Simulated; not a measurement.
The system is MnRh, space group P4/mmm.

```xyz
4
Lattice="2.7789 0.0000 0.0000 0.0000 5.5579 0.0000 0.0000 2.7789 3.5600" Properties=species:S:1:pos:R:3 pbc="T T T"
Mn    0.0000    0.0000    0.0000
Mn    0.0000    2.7789    0.0000
Rh    1.3895    1.3895    1.7800
Rh    1.3895    4.1684    1.7800
```

Method: PBEsol; plane-wave spin-polarised DFT, collinear, default PAW files, self-consistent single point. Settings: cutoff 420 eV, 13×10×10 k-mesh, Fermi-Dirac occupations, smearing width 0.15 eV, search for lower states off, initial order antiferro q=(0,1/2,1/2) +-, supercell matrix ([1, 0, 0], [0, 2, 0], [0, 1, 1]), start orbitals atoms, starting moments 3.5 -3.5 0 0 μB. Functional: PBEsol. The cell is a database entry; whether it is the phase that this substance takes at low temperature was not checked, so the results belong to this structure alone. The program's own search for lower states was off in the run that this rests on.

Q: Predict the site moment.

Opposed moments of equal size cancel, so the cell has no net moment. Symmetry leaves 2 kinds of site among the 4 atoms, and equivalent atoms carry values of equal size. Of the site moment by atom, the largest in size is 3.19 μB, on Mn1.

Site moment by atom:

| atom | site moment (μB) |
| --- | --- |
| Mn1 | 3.19 |
| Mn2 | -3.19 |
| Rh3 | 0.00 |
| Rh4 | 0.00 |

The run (SCF, PBEsol, spin-polarised, MnRh, 4 atoms, k-mesh 13×10×10, cutoff 420 eV) took 19 s on 2 threads of Arm Neoverse V2, shared host.

[Logs and program files are shortened in this print: banners, set-up blocks, solver, clock and traceback lines can be left out without a mark of their own.]

[Logs are printed without paths, hosts, clocks, repeated set-up lines and the standing remarks that a program may print on its own settings, such as how far it seeks lower states.]

[Hosts, paths, dates, database ids (printed as entryN), source tags and the programs' standing remarks are cut or masked in the printed files.]

[Where a cell is said to come from a database of computed structures, the database is the Materials Project.]
